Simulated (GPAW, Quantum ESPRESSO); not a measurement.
# Near-edge structure at the O K edge of RbHO (P2_1/m), part 4 of 5

Aim: the O K edge of RbHO (P2_1/m) by two routes, a Lanczos recursion (XSpectra) and a sum over empty bands (GPAW), to see which features are robust.

Quantum ESPRESSO 7.5 and GPAW 26.7.0; core-hole supercells, plane-wave PAW LDA.

So far. Step 8 (Spectrum with FCH, O atom 3 (Quantum ESPRESSO)): The hole costs E(hole) − E(ground) = 528.69 eV, and the lowest empty level of the hole cell lies at 5.70 eV, which puts the zero at 534.38 eV. One term is added: -8.83 eV, since the hole is spin-paired here and a spin-polarised one costs that much less in the free atom (computed apart). The photon energy is then 525.55 eV.

**12. The field without a hole (GPAW)**

Level of this step: plane-wave PAW DFT, LDA, self-consistent field (GPAW).

The second program starts from its own ground state, on the same cell and functional.

scf.py reads:

```python
import numpy as np
from ase import Atoms
from ase.parallel import parprint, paropen
from gpaw import GPAW, PW, FermiDirac, Mixer, MixerDif, setup_paths
from gpaw.test import gen
setup_paths.insert(0, '.')
gen('O', name='nch1s', xcname='LDA', corehole=(1, 0, 0), write_xml=True)
from gpaw.mpi import world
world.barrier()

atoms = Atoms('Rb2O2H2',
    cell=[[4.17235912, 0, 0],
     [0, 4.15620205, 0],
     [-1.45568187, 0, 5.77172594]],
    scaled_positions=[[0.82666324, 0.75, 0.71171869],
     [0.17333676, 0.25, 0.28828131],
     [0.67095847, 0.75, 0.23010741],
     [0.32904153, 0.25, 0.76989259],
     [0.5221511, 0.75, 0.07765031],
     [0.4778489, 0.25, 0.92234969]],
    pbc=True)
atoms.calc = calc = GPAW(legacy_gpaw=True, mode=PW(500, force_complex_dtype=True), xc='LDA', setups={2: 'nch1s'},
    kpts={'size': (6, 6, 5), 'gamma': True}, occupations=FermiDirac(0.05),
    charge=0, mixer=Mixer(0.1, 5, 50), maxiter=150,
    convergence={'density': 0.0001, 'eigenstates': 1e-6}, txt='scf.txt')
energy = atoms.get_potential_energy() + calc.get_reference_energy()
ef = calc.get_fermi_level()
out = dict(energy=energy, fermi=ef, forces=atoms.get_forces().tolist())
parprint(f'all-electron energy {energy:.4f} eV, Fermi level {ef:.4f} eV')
ev = np.array([[calc.get_eigenvalues(k, s) for k in range(len(calc.get_ibz_k_points()))] for s in range(calc.get_number_of_spins())])
out['homo'], out['lumo'], out['counts'] = ev[ev < ef].max(), ev[ev > ef].min(), sorted(set((ev < ef).sum((0, 2)).tolist()))
out['filled'] = (ev[:, 0] < ef).sum(1).tolist()
import json
with paropen('out.json', 'w') as f:
    json.dump(out, f)
```

Launch:

```
$ OMP_NUM_THREADS=1 mpirun -n 4 gpaw python scf.py
```

Numbers of over 12 decimals in the logs are rounded to 6 here.

The program printed:

```text
Input parameters:
  convergence: {density: 0.0001,
                eigenstates: 1e-06}
  kpts: {gamma: True,
         size: (6, 6, 5)}
  maxiter: 150
  mixer: {backend: pulay,
          beta: 0.1,
          method: separate,
          nmaxold: 5,
          weight: 50}
  mode: {ecut: 500.0,
         force_complex_dtype: True,
         name: pw}
  occupations: {fixmagmom: False,
                name: fermi-dirac,
[...]
2s(2) :    -0.872866     1.079797
*s    :     0.127134
2p(4) :    -0.337925     0.876472
*p    :     0.662075
*d    :     0.000000
--------------------------------

Diagonalizing with gridspacing h=0.050

state   all-electron     PAW
-------------------------------
2s:      -0.872866    -0.873954
2p:      -0.337925    -0.341740
*d:                    0.050276
*f:                    0.077289
-------------------------------
all-electron energy -166121.5667 eV, Fermi level 2.7464 eV
[key lines of the parts left out:]
Converged after 14 iterations.
Dipole moment: (0.000000, 0.000000, -0.000000) |e|*Ang
Free energy:    -27.979192
Fermi level: 2.74641
```

The mesh shows a gap of 3.00 eV, so the hole is first treated in a charged cell, without the excited electron.

**13. Spectrum without a core hole, O atom 3 (GPAW)**

Without a hole the spectrum is the empty density of states of the right symmetry on the absorber, weighted by matrix elements. It needs only the small cell and serves as the baseline. The data set with a hole of occupation 0 only carries the core orbital.

xas.py reads:

```python
import numpy as np
from ase import Atoms
from ase.parallel import parprint, paropen
from gpaw import GPAW, PW, FermiDirac, Mixer, MixerDif, setup_paths
from gpaw.test import gen
setup_paths.insert(0, '.')
gen('O', name='nch1s', xcname='LDA', corehole=(1, 0, 0), write_xml=True)
from gpaw.mpi import world
world.barrier()

atoms = Atoms('Rb2O2H2',
    cell=[[4.17235912, 0, 0],
     [0, 4.15620205, 0],
     [-1.45568187, 0, 5.77172594]],
    scaled_positions=[[0.82666324, 0.75, 0.71171869],
     [0.17333676, 0.25, 0.28828131],
     [0.67095847, 0.75, 0.23010741],
     [0.32904153, 0.25, 0.76989259],
     [0.5221511, 0.75, 0.07765031],
     [0.4778489, 0.25, 0.92234969]],
    pbc=True)
atoms.calc = calc = GPAW(legacy_gpaw=True, mode=PW(500, force_complex_dtype=True), xc='LDA', setups={2: 'nch1s'},
    kpts={'size': (6, 6, 5), 'gamma': True}, occupations=FermiDirac(0.02),
    charge=0, mixer=Mixer(0.1, 5, 50), maxiter=150,
    convergence={'density': 0.0001, 'eigenstates': 1e-6}, txt='scf.txt')
energy = atoms.get_potential_energy() + calc.get_reference_energy()
ef = calc.get_fermi_level()
out = dict(energy=energy, fermi=ef, forces=atoms.get_forces().tolist())
parprint(f'all-electron energy {energy:.4f} eV, Fermi level {ef:.4f} eV')
ev = np.array([[calc.get_eigenvalues(k, s) for k in range(len(calc.get_ibz_k_points()))] for s in range(calc.get_number_of_spins())])
out['homo'], out['lumo'], out['counts'] = ev[ev < ef].max(), ev[ev > ef].min(), sorted(set((ev < ef).sum((0, 2)).tolist()))
out['filled'] = (ev[:, 0] < ef).sum(1).tolist()

from ase.units import Ha
from gpaw.xas import dipole_matrix_elements
nb = int(calc.get_number_of_electrons() / 2) + 63
top, nb = nb, nb + 8 + nb // 12
nscf = calc.fixed_density(kpts={'size': (6, 6, 4), 'gamma': True}, nbands=nb,
    convergence={'bands': top, 'eigenstates': 5e-3}, maxiter=60, txt='nscf.txt')
cell = atoms.cell.array
ops = [cell.T @ U.T @ np.linalg.inv(cell.T) for U in nscf.wfs.kd.symmetry.op_scc]
filled = [16]  # bands filled in the ground state, by spin
E = np.arange(-25, 34, 0.1)
fwhm = np.interp(E, [4, 25], [0.9, 3.5])
Y, X, zero, highest = 0, 0, 1e9, 1e9
for spin in range(nscf.get_number_of_spins()):
    wfs = nscf.wfs
    mine = wfs.bd.get_slice()  # this rank's bands
    A = dipole_matrix_elements(wfs.setups[2])
    eps = np.zeros((wfs.kd.nibzkpts, nb))
    d = np.zeros((3, A.shape[1], wfs.kd.nibzkpts, nb), complex)
    for kpt in wfs.kpt_u:
        if kpt.s == spin and 2 in kpt.P_ani:
            eps[kpt.k, mine] = kpt.eps_n * Ha
            d[:, :, kpt.k, mine] = (kpt.weight * wfs.nspins / 2) ** 0.5 * np.inner(A, kpt.P_ani[2])
    world.sum(eps)
    world.sum(d)
    T = np.einsum('amkn,bmkn->abkn', d, d.conj()).real
    T = sum(np.einsum('ai,ijkn,bj->abkn', R, T, R) for R in ops) / len(ops)
    empty = np.ones_like(eps, bool) & (np.arange(nb) >= filled[spin])
    zero, highest = min(zero, eps[empty].min()), min(highest, eps[:, top - 1].min())
    lines = [(eps, T, empty)] if spin == 0 else lines + [(eps, T, empty)]
for eps, T, empty in lines:
    f = np.einsum('aakn->akn', T).reshape(3, -1)
    x = eps.ravel() - zero
    w = np.interp(x, E, fwhm) / 2.35482
    g = np.exp(-0.5 * ((E[:, None] - x) / w) ** 2) / (w * (2 * np.pi) ** 0.5)
    Y = Y + (f * empty.ravel()) @ g.T
    X = X + (f * ~empty.ravel()) @ g.T
out.update(E=E.round(2).tolist(), xas=Y.tolist(), xes=X.tolist(), zero=zero, valid=highest - zero, nk=len(eps), nb=nb)
for i in range(0, len(E), 10):
    parprint(f'{E[i]:7.2f}', *(f'{v:10.3e}' for v in Y[:, i]))
import json
with paropen('out.json', 'w') as f:
    json.dump(out, f)
```

Launch:

```
$ OMP_NUM_THREADS=1 mpirun -n 4 gpaw python xas.py
```

The program printed:

```text
Input parameters:
  convergence: {density: 0.0001,
                eigenstates: 1e-06}
  kpts: {gamma: True,
         size: (6, 6, 5)}
  maxiter: 150
  mixer: {backend: pulay,
          beta: 0.1,
          method: separate,
          nmaxold: 5,
          weight: 50}
  mode: {ecut: 500.0,
         force_complex_dtype: True,
         name: pw}
  occupations: {fixmagmom: False,
                name: fermi-dirac,
[...]
*p    :     0.662075
*d    :     0.000000
--------------------------------

Diagonalizing with gridspacing h=0.050

state   all-electron     PAW
-------------------------------
2s:      -0.872866    -0.873954
2p:      -0.337925    -0.341740
*d:                    0.050276
*f:                    0.077289
-------------------------------
all-electron energy -166121.5667 eV, Fermi level 2.4381 eV
[...]
32.00  5.973e-05  5.719e-05  5.460e-05
  33.00  5.668e-05  5.650e-05  5.681e-05
[key lines of the parts left out:]
Converged after 14 iterations.
Dipole moment: (0.000000, 0.000000, -0.000000) |e|*Ang
Free energy:    -27.979192
Fermi level: 2.43810
```

The O K spectrum, O atom 3, no core hole (energy from the lowest empty level; intensity scaled to a mean of 1 over the first 20 eV; polarised curves are means over the symmetry-equivalent atoms):

```csv
E (eV),isotropic,ε ∥ x,ε ∥ y,ε ∥ z
-2.0,0.00,0.00,0.00,0.00
-1.5,0.00,0.00,0.00,0.00
-1.0,0.00,0.00,0.00,0.00
-0.5,0.00,0.00,0.00,0.00
0.0,0.02,0.01,0.01,0.03
0.5,0.08,0.06,0.06,0.11
1.0,0.17,0.12,0.14,0.25
1.5,0.37,0.25,0.29,0.56
2.0,0.82,0.54,0.61,1.32
2.5,1.35,1.03,1.05,1.98
3.0,1.78,1.85,1.56,1.92
3.5,1.81,1.98,1.74,1.72
4.0,1.16,1.14,1.20,1.15
4.5,0.77,0.73,0.73,0.85
5.0,1.00,1.07,0.95,1.00
5.5,1.34,1.47,1.32,1.24
6.0,1.51,1.50,1.45,1.57
6.5,1.60,1.41,1.64,1.75
7.0,1.48,1.23,1.65,1.55
7.5,1.31,1.20,1.46,1.27
8.0,1.32,1.43,1.27,1.26
8.5,1.30,1.52,1.01,1.37
9.0,1.19,1.33,0.76,1.46
9.5,1.05,1.09,0.61,1.44
10.0,0.95,0.94,0.56,1.35
10.5,0.91,0.83,0.62,1.28
11.0,0.89,0.73,0.69,1.24
11.5,0.85,0.63,0.73,1.19
12.0,0.81,0.57,0.72,1.12
12.5,0.77,0.56,0.67,1.08
13.0,0.74,0.55,0.62,1.04
13.5,0.72,0.56,0.60,1.00
14.0,0.74,0.61,0.65,0.96
14.5,0.82,0.74,0.78,0.95
15.0,0.95,0.94,0.94,0.97
15.5,1.08,1.13,1.07,1.03
16.0,1.17,1.25,1.14,1.11
16.5,1.18,1.25,1.10,1.18
17.0,1.12,1.15,0.99,1.22
17.5,1.04,1.02,0.86,1.23
18.0,0.94,0.88,0.75,1.20
18.5,0.86,0.78,0.69,1.13
19.0,0.80,0.72,0.65,1.04
19.5,0.76,0.68,0.64,0.97
20.0,0.74,0.67,0.65,0.92
20.5,0.74,0.66,0.67,0.89
21.0,0.75,0.67,0.69,0.88
21.5,0.76,0.68,0.72,0.88
22.0,0.77,0.70,0.74,0.87
22.5,0.78,0.72,0.76,0.85
23.0,0.78,0.74,0.77,0.83
23.5,0.78,0.76,0.78,0.81
24.0,0.78,0.77,0.79,0.79
24.5,0.78,0.77,0.79,0.77
25.0,0.78,0.78,0.79,0.77
25.5,0.78,0.78,0.80,0.76
26.0,0.78,0.79,0.80,0.77
26.5,0.79,0.80,0.79,0.77
27.0,0.79,0.81,0.79,0.77
27.5,0.79,0.81,0.78,0.77
28.0,0.78,0.80,0.77,0.76
28.5,0.77,0.80,0.76,0.74
29.0,0.75,0.78,0.75,0.72
29.5,0.73,0.77,0.73,0.69
30.0,0.71,0.75,0.71,0.66
30.5,0.69,0.73,0.69,0.64
31.0,0.67,0.71,0.67,0.62
31.5,0.66,0.70,0.66,0.62
32.0,0.65,0.68,0.65,0.62
```

Main maxima below 24 eV (height): 3.3 eV (1.89), 6.5 eV (1.60) and 16.3 eV (1.18). 

The same matrix elements for filled bands give the O K emission of O atom 3 (ground-state approximation; energy from the lowest empty level, largest value 1):

```csv
E (eV),emission
-24.00,0.00
-23.25,0.00
-22.50,0.00
-21.75,0.00
-21.00,0.00
-20.25,0.01
-19.50,0.02
-18.75,0.00
-18.00,0.00
-17.25,0.00
-16.50,0.00
-15.75,0.00
-15.00,0.00
-14.25,0.00
-13.50,0.00
-12.75,0.00
-12.00,0.01
-11.25,0.00
-10.50,0.00
-9.75,0.00
-9.00,0.00
-8.25,0.01
-7.50,0.19
-6.75,0.32
-6.00,0.03
-5.25,0.00
-4.50,0.09
-3.75,0.86
-3.00,0.53
-2.25,0.02
-1.50,0.00
-0.75,0.00
0.00,0.00
0.75,0.00
1.50,0.00
2.25,0.00
3.00,0.00
```

Emission maxima: -7.0 eV (0.37) and -3.6 eV (1.00).

**14. Supercell without a hole, the energy reference (GPAW)**

Total energies of two programs can't be mixed, so the cell and mesh of GPAW's hole run get a reference energy of their own.

scf.py: that of step 12 with these lines changed.

```diff
@@ -10,15 +10,21 @@
 
-atoms = Atoms('Rb2O2H2',
-    cell=[[4.17235912, 0, 0],
-     [0, 4.15620205, 0],
-     [-1.45568187, 0, 5.77172594]],
-    scaled_positions=[[0.82666324, 0.75, 0.71171869],
-     [0.17333676, 0.25, 0.28828131],
-     [0.67095847, 0.75, 0.23010741],
-     [0.32904153, 0.25, 0.76989259],
-     [0.5221511, 0.75, 0.07765031],
-     [0.4778489, 0.25, 0.92234969]],
+atoms = Atoms('Rb4O4H4',
+    cell=[[-4.17235912, 4.15620205, 0],
+     [-4.17235912, -4.15620205, 0],
+     [2.71667724, 0, 5.77172594]],
+    scaled_positions=[[0.31752772, 0.56752772, 0.71171869],
+     [0.81752773, 0.06752772, 0.71171869],
+     [0.18247227, 0.93247227, 0.28828131],
+     [0.68247227, 0.43247228, 0.28828131],
+     [0.15457447, 0.40457447, 0.23010741],
+     [0.65457447, 0.90457447, 0.23010741],
+     [0.34542553, 0.09542553, 0.76989259],
+     [0.84542553, 0.59542553, 0.76989259],
+     [0.15274961, 0.40274961, 0.07765031],
+     [0.65274961, 0.90274961, 0.07765031],
+     [0.34725039, 0.0972504, 0.92234969],
+     [0.84725039, 0.59725039, 0.92234969]],
     pbc=True)
-atoms.calc = calc = GPAW(legacy_gpaw=True, mode=PW(500, force_complex_dtype=True), xc='LDA', setups={2: 'nch1s'},
-    kpts={'size': (6, 6, 5), 'gamma': True}, occupations=FermiDirac(0.05),
+atoms.calc = calc = GPAW(legacy_gpaw=True, mode=PW(500, force_complex_dtype=True), xc='LDA', setups={4: 'nch1s'},
+    kpts={'size': (3, 3, 3), 'gamma': True}, occupations=FermiDirac(0.02),
     charge=0, mixer=Mixer(0.1, 5, 50), maxiter=150,
```

Launch:

```
$ OMP_NUM_THREADS=1 mpirun -n 4 gpaw python scf.py
```

The program printed:

```text
Input parameters:
  convergence: {density: 0.0001,
                eigenstates: 1e-06}
  kpts: {gamma: True,
         size: (3, 3, 3)}
  maxiter: 150
  mixer: {backend: pulay,
          beta: 0.1,
          method: separate,
          nmaxold: 5,
          weight: 50}
  mode: {ecut: 500.0,
         force_complex_dtype: True,
         name: pw}
  occupations: {fixmagmom: False,
                name: fermi-dirac,
[...]
2s(2) :    -0.872866     1.079797
*s    :     0.127134
2p(4) :    -0.337925     0.876472
*p    :     0.662075
*d    :     0.000000
--------------------------------

Diagonalizing with gridspacing h=0.050

state   all-electron     PAW
-------------------------------
2s:      -0.872866    -0.873954
2p:      -0.337925    -0.341740
*d:                    0.050276
*f:                    0.077289
-------------------------------
all-electron energy -332243.1304 eV, Fermi level 2.0689 eV
[key lines of the parts left out:]
Converged after 14 iterations.
Dipole moment: (0.000000, 0.000000, 0.000000) |e|*Ang
Free energy:    -55.955430
Fermi level: 2.06892
```

Reference energy: -332243.130 eV with the cores included.

(Continued in part 5 of 5.)

[Banner, clock and machine lines of the logs are left out without a mark of their own.]

[Logs are printed without paths, hosts, clocks, repeated set-up lines and the standing remarks that a program may print on its own settings, such as how far it seeks lower states.]

[Hosts, paths, dates, database ids (printed as entryN), source tags and the programs' standing remarks are cut or masked in the printed files.]

[Lists of maxima count a maximum above −3 eV only where it reaches 4 % of the highest in the window and stands out from its surroundings by 2 % of it (1.5 % where it reaches 55 %); shoulders and weaker maxima are passed over, and of the rest the first, up to two pre-edge ones and the few strongest are named.]
